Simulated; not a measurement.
Rows from a G0W0 calculation on GaS (layers cut from the bulk crystal) (G0W0 on PBEsol, plane waves, PAW; PAW set soft_1; 6×6×1 mesh, 414 empty bands, screening to 50 eV, PAW set soft_1 files), in eV. Spin-orbit coupling is left out.

```csv
row,k,band,start,Σx,Σc at the solution,Vxc
A,"(0.000, -0.500, 0.000)",c1,-3.829,-8.225,-3.243,-12.051
B,"(0.000, -0.500, 0.000)",v1,-7.088,-16.878,1.986,-14.415
C,"(0.000, -0.500, 0.000)",c2,-3.684,-9.330,-3.390,-13.699
D,Γ,c1,-3.663,-10.244,-3.455,-14.688
E,Γ,v1,-5.886,-16.902,1.618,-14.896
F,Γ,c2,-3.270,-10.336,-3.512,-14.887
```

Q: Work out each quasiparticle level and how far it moved.

The quasiparticle equation reads E = start + Σx + Σc(E) − Vxc.

```csv
row,E (eV),shift (eV)
A,-3.245,+0.584
B,-7.565,−0.477
C,-2.705,+0.979
D,-2.674,+0.990
E,-6.275,−0.389
F,-2.231,+1.039
```

The gap over the computed points goes from 2.06 eV to 3.03 eV.

Limits: not at the basis limit; coarse mesh for a sheet; no spin-orbit coupling.

Run time: 4.2 min on 4 threads of Arm Neoverse V2, shared host (G0W0, PBEsol, GaS, 8 atoms, k-mesh 6×6×1, cutoff 420 eV, 414 empty bands, screening cutoff 50 eV, contour deformation).

[Paths, hosts, dates, memory and timing lines, banners, echoed tables and standing remarks are left out of the program output.]

[Logs are printed without paths, hosts, clocks, repeated set-up lines and the standing remarks that a program may print on its own settings, such as how far it seeks lower states.]

[Runs of the session that timed out or met a known fault of the program may be left out.]

[Cells called generated may have been cut or substituted from an entry of the Crystallography Open Database or the Materials Project.]

[Hosts, paths, dates, database ids (printed as entryN), source tags and the programs' standing remarks are cut or masked in the printed files.]
